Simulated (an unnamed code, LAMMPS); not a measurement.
# Gap against volume in glassy 25SiO2-50B2O3-12CaO-12Na2O (mol %) (62 atoms)

Density of this cell: 2.44 g/cm³. The cell holds 62 atoms: 4 Si, 16 B, 2 Ca, 4 Na and 36 O. Cell: a = 9.024 Å, b = 8.925 Å, c = 8.783 Å, α = 91.0°, β = 84.1°, γ = 92.4°. The starting structure: 62 atoms (4 Si, 16 B, 2 Ca, 4 Na, 36 O) placed at random at 2.2 g/cm³, melted at 3000 K for 20 ps at fixed volume with the Buckingham and Coulomb pair potential of Guillot and Sator (Geochim. Cosmochim. Acta 71, 1249 (2007)) with the boron terms of Wang et al. (J. Non-Cryst. Solids 498, 294 (2018)). Quenched from 3000 K to 300 K at 20 K/ps and fixed volume, held 10 ps at zero pressure.

Calculated with the unnamed code: Kohn-Sham DFT, PBEsol, PAW (set soft_2), plane waves; cutoff 420 eV, Γ point, fixed occupations. The relaxed cell was scaled evenly and the atoms were relaxed at each volume. The gap is that between the highest filled and the lowest empty Kohn-Sham level on the run's k-points.

| volume (Å³/atom) | gap (eV) |
| --- | --- |
| 10.204 | 4.216 |
| 10.658 | 4.128 |
| 10.998 | ? |
| 11.338 | 3.996 |
| 11.678 | 3.921 |
| 12.018 | 3.846 |

**Question.** Fit a straight line in ln V to the rows given and interpolate to the withheld row.

Worked fit:

A volume deformation potential makes the spacing linear in u = ln(V/V0), with V0 = 11.338 Å³ the relaxed volume; v is the spacing.

| u = ln(V/V0) | v (eV) |
| --- | --- |
| -0.105360 | 4.2156 |
| -0.0618762 | 4.1282 |
| 0 | 3.9957 |
| 0.0295585 | 3.9208 |
| 0.0582689 | 3.8457 |

With n = 5: mean u = -0.0158819, mean v = 4.0212, Σ(u − ū)² = 0.017937, Σ(u − ū)(v − v̄) = -0.040297. Slope b = -0.040297 / 0.017937 = -2.2465; intercept a = v̄ − b ū = 3.9855.

At the withheld volume u = -0.03046, and v = a + b u.

Prediction at 10.998: 4.054 eV. The run gave 4.07 eV, so the fit is low by 0.016 eV (0.39 % of the value).

The slope, -2.25 eV, says that the spacing narrows on expansion. Among the rows given, the largest miss of the fit is at 11.338, by 0.010 eV (2.8 % of the range of the table).

Limits: The table spans 16 % in volume, wide for a linear law. Semilocal functionals tend to put gaps under measured ones. Only the Γ point is sampled. Atoms move by up to 0.6 Å in these relaxations, so the structure changes along the series. Defect or tail levels can set the spacing of a disordered cell.

Measured cost of this study's runs, whether or not they are used above (unnamed code, PBEsol, Na2CaSi2B8O18, 62 atoms, k-mesh 1×1×1, cutoff 420 eV), all on 4 threads of Arm Neoverse V1, shared host:

| run | runs | wall time |
| --- | --- | --- |
| SCF and DOS | 1 | 7.4 s |
| relaxation of atoms | 5 | 48 to 74 s each |

[Hosts, paths, dates, database ids (printed as entryN), source tags and the programs' standing remarks are cut or masked in the printed files.]
